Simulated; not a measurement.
# As (R-3m): phonon-mediated transition temperature, part 2 of 2

Each step names its level of theory.

So far, log mean phonon energy ħω_log (meV): step 2 (coupling and resistivity: the database cell, unrelaxed, PBE) 11.7; step 3 (resistivity: PseudoDojo files, PBE PseudoDojo norm-conserving) 11.5.

## 4. Electron–phonon run: finite displacements

Finite displacements in a supercell are the other road to force constants and couplings; here with the base functional.

This step: DFT PBE, scalar-relativistic, plane waves, PAW; PAW set soft_1.

The input, input.yaml:

```yaml
crystal:
  lattice:
    - [1.9045960878, 1.099619064, 3.5980920089]
    - [-1.9045960878, 1.099619064, 3.5980920089]
    - [0.0, -2.199238128, 3.5980920089]
  atoms:
    - { symbol: As, position: [0.7735553942, 0.7735553942, 0.7735553942] }
    - { symbol: As, position: [0.2264446058, 0.2264446058, 0.2264446058] }
kpoints:
  mp_grid: { grid: [15, 15, 15] }
hamiltonian:
  xc: pbe
  pseudopotentials: { kind: paw, paw: { folder: soft_1 } }
scf:
  occupations: { method: methfessel_paxton, width: 0.2 }
output:
  eigenvalues: true
phonons:
  method: fd
  supercell: [3, 3, 3]
  temperatures: { t_max: 1000, t_step: 50 }
  qpath:
    path:
      - [[0.0, 0.0, 0.0], [0.5, 0.5, 0.5]]
      - [[0.5, 0.0, 0.0], [0.0, 0.0, 0.0]]
    npoints: 6
  electrical_resistivity:
    mesh: [24, 24, 24]
    temperatures: [20.0, 50.0, 80.0, 100.0, 150.0, 200.0, 273.0, 300.0, 400.0, 500.0, 600.0, 800.0]
  superconductivity: { mesh: [24, 24, 24], eliashberg_equations: false }
```

Command:

```console
dft run input.yaml --threads 16 --pin off --max-ram 92160MiB --backend cuda --events-out ev --progress --plain --runs-dir out --max-vram 78GiB
```

Numbers of over 12 decimals in the logs are rounded to 6 here.

Log:

```text
[...]
concurrent solve slots: 10 of 16 are kept, ahead of what memory takes: no pass of the eigensolver takes more rounds on 10
[...]
Crystal: 54 atoms, lattice volume = 1220.766 Å³
Basis set: ecut = 420 eV, 23893 PW (Γ), exchange–correlation on 180×180×180 points (8 copies of the dense FFT grid, shifted against one another)
Bands: 513, of which v1, the nominal top of the filled ones, is band 405 counted from 1 (404 counted from 0)
Symmetry: 324 space group operations
k-points: 19 of 125
[...]
SCF iter   1: F=—  HF=-262231.709414 eV  |F-HF|=—  |Δ(HF+E_count)|=         —  Δρ=2.31e-8  dr2=9.54e-12  ethr=1.00e-12  ⟨swp⟩=3.0  Hψ=23938  notcnv=0  defer=24
[...]
SCF iter   2: F=-262231.709414 eV  HF=-262231.709414 eV  |F-HF|=0.00e0  |Δ(HF+E_count)|=    0.00e0  S|Δr|=    0.00e0  Δρ=1.69e-8  dr2=5.49e-12  ethr=1.00e-12  ⟨swp⟩=5.4  Hψ=22225  notcnv=0
SCF 1 converged in 2 iterations: F = -262231.709414 eV  dr2 = 5.49e-12
[...]
Symmetry: 2 space group operations
k-points: 39 of 125 (time reversal used)
[...]
iter 1 solved again at ethr=5.03e-10 eV; its pass at ethr=3.10e-3 eV (dr2=4.08e-6 eV) is discarded
[...]
SCF iter   9: F=-262231.709374 eV  HF=-262231.709374 eV  |F-HF|=5.82e-11  |Δ(HF+E_count)|=  2.33e-10  S|Δr|=    0.00e0  Δρ=1.19e-8  dr2=5.43e-12  ethr=1.00e-12  ⟨swp⟩=4.0  Hψ=80723  notcnv=0
SCF 2 converged in 9 iterations: F = -262231.709374 eV  dr2 = 5.43e-12
[...]
SCF iter   4: F=-262231.709412 eV  HF=-262231.709412 eV  |F-HF|=5.82e-11  |Δ(HF+E_count)|=    0.00e0  S|Δr|=    0.00e0  Δρ=1.55e-8  dr2=3.91e-12  ethr=1.00e-12  ⟨swp⟩=5.0  Hψ=81355  notcnv=0
SCF 3 converged in 4 iterations: F = -262231.709412 eV  dr2 = 3.91e-12
[...]
Crystal: 2 atoms, lattice volume = 45.214 Å³
Basis set: ecut = 420 eV, 901 PW (Γ), exchange–correlation on 60×60×60 points (8 copies of the dense FFT grid, shifted against one another)
Bands: 19, of which v1, the nominal top of the filled ones, is band 15 counted from 1 (14 counted from 0)
[...]
SCF iter   1: F=—  HF=-9712.287896 eV  |F-HF|=—  |Δ(HF+E_count)|=         —  Δρ=2.29e-2  dr2=1.53e-1  ethr=3.10e-3  ⟨swp⟩=4.9  Hψ=28613  notcnv=0
[...]
SCF iter   2: F=—  HF=-9712.286017 eV  |F-HF|=—  |Δ(HF+E_count)|=   1.88e-3  S|Δr|=    0.00e0  Δρ=1.48e-2  dr2=6.85e-2  ethr=5.09e-4  ⟨swp⟩=1.0  Hψ=9288  notcnv=0
[...]
SCF 4 converged in 11 iterations: F = -9712.285534 eV  dr2 = 4.57e-11
[...]
SCF converged after 2 iterations
[...]
vibrations of 27 cells: unjudged by the run; compare a larger repeat
[...]
--- Superconductivity: potentials and phonons of a 3×3×3 supercell ---
[...]
mesh         λ    ħω_log (meV)  μ* declared at (meV)
       24×24×24    0.1502          11.367               16.238
       12×12×12    0.1432          11.843               16.211
          6×6×6    0.1668          11.994               15.281
  λ by the species' shares of the modes' patterns: As 0.1502
[...]
0.08      0.000         0.000             -             -             -             -              -
      0.10      0.000         0.000             -             -             -             -              -
      0.12      0.000         0.000             -             -             -             -              -
      0.13      0.000         0.000             -             -             -             -              -
      0.14          -             -             -             -             -             -              -
      0.16          -             -             -             -             -             -              -
      0.20          -             -             -             -             -             -              -
[...]
vibrations of 27 cells: unjudged by the run; compare a larger repeat
[...]
```

Elapsed: 82 s, on 1 × NVIDIA GB200 with 16 threads of Arm Neoverse V2, shared host; peak memory 12 GiB.

Numbers from this step:

- volume per atom: 22.61 Å³/atom
- highest frequency, solved or plainly interpolated: 257.9 cm⁻¹
- Debye temperature (second moment): 291 K
- resistivity at 300 K: 24.39 μΩ cm, mean of the axes
- coupling constant λ: 0.1502
- density of states at the Fermi level: 0.0966 states/eV a spin and cell
- log mean phonon energy ħω_log: 11.37 meV
- transport coupling constant λ_tr: 0.1523, 0.1523, 0.1415 (xx, yy, zz)
- Drude plasma energy: 2.63, 2.63, 2.64 eV (xx, yy, zz)
- resistivity times mean free path: 58.82, 58.82, 54.12 × 10⁻¹⁶ Ω m² (xx, yy, zz)
- second-moment phonon energy ħω₂: 16.24 meV
- coupling λ by branch: 0.0384, 0.0273, 0.0276, 0.0316, 0.0161, 0.0091 (branches by rank of frequency)

An empty cell: under 1 mK by a formula, or no transition down to the floor of the Eliashberg search. Transition temperatures:

| μ* | McMillan Tc (K) | Allen–Dynes Tc (K) |
| --- | --- | --- |
| 0.08 | - | - |
| 0.1 | - | - |
| 0.12 | - | - |
| 0.13 | - | - |
| 0.14 | - | - |
| 0.16 | - | - |
| 0.2 | - | - |

The Eliashberg function α²F has structure finer than the step of the table below, so its rows give means over 1 meV, whole bins alone (the curve runs from 0.124 to 31.7 meV). Peaks (meV: height): α²F 9.6: 0.0774, 13.5: 0.08, 21.2: 0.157, 23.0: 0.182; α²F tr 9.6: 0.0742, 13.5: 0.0883, 23.0: 0.193.

The Eliashberg function α²F by phonon energy; means over each step:

| phonon energy (meV) | α²F | α²F tr |
| --- | --- | --- |
| 1 | 0.00135 | 8.2e-4 |
| 2 | 0.00489 | 0.00376 |
| 3 | 0.00699 | 0.00649 |
| 4 | 0.00862 | 0.00867 |
| 5 | 0.0116 | 0.0114 |
| 6 | 0.0165 | 0.0159 |
| 7 | 0.0258 | 0.0264 |
| 8 | 0.0310 | 0.0320 |
| 9 | 0.0551 | 0.0531 |
| 10 | 0.0631 | 0.0628 |
| 11 | 0.0396 | 0.0392 |
| 12 | 0.0339 | 0.0332 |
| 13 | 0.0423 | 0.0438 |
| 14 | 0.0442 | 0.0423 |
| 15 | 0.0109 | 0.0101 |
| 16 | 2.8e-4 | 2.5e-4 |
| 17 | 0 | 0 |
| 18 | 0 | 0 |
| 19 | 0 | 0 |
| 20 | 0.00170 | 0.00160 |
| 21 | 0.116 | 0.112 |
| 22 | 0.132 | 0.139 |
| 23 | 0.154 | 0.161 |
| 24 | 0.0743 | 0.0827 |
| 25 | 0.0390 | 0.0441 |
| 26 | 0.0417 | 0.0427 |
| 27 | 0.0351 | 0.0347 |
| 28 | 0.0234 | 0.0220 |
| 29 | 0.0185 | 0.0172 |
| 30 | 0.0215 | 0.0191 |
| 31 | 0.0107 | 0.00960 |

## 5. Outcome

- meshes: supercell 3×3×3, k 15×15×15, scattering 24×24×24
- coupling constant λ: 0.150
- log mean phonon energy ħω_log: 11.4 meV

In words: In the last run (PBE, finite displacements, supercell 3×3×3, k 15×15×15, scattering 24×24×24), with λ = 0.15 and ħω_log = 11.4 meV, Tc at μ* = 0.13 is under 1 mK by the formulas. In that run Allen and Dynes's formula gives no transition above 0.05 K at μ* = 0.10 or more. By the run's own test λ is not converged in the fine mesh: it moves by 5 % between the two finest. The run's transport test calls it not converged in the mesh; ρ(300 K) moves by 18 % in the component that moves most. Over the runs, λ takes the values 0.142, 0.144 and 0.150, in the order shown. μ* is a typed number, phonons are harmonic, and spin fluctuations are left out; with λ this near or under μ*(1 + 0.62 λ), the formulas give Tc only to its order of magnitude, or none.

[Logs are printed without paths, hosts, clocks, repeated set-up lines and the standing remarks that a program may print on its own settings, such as how far it seeks lower states.]

[Hosts, paths, dates, database ids (printed as entryN), source tags and the programs' standing remarks are cut or masked in the printed files.]
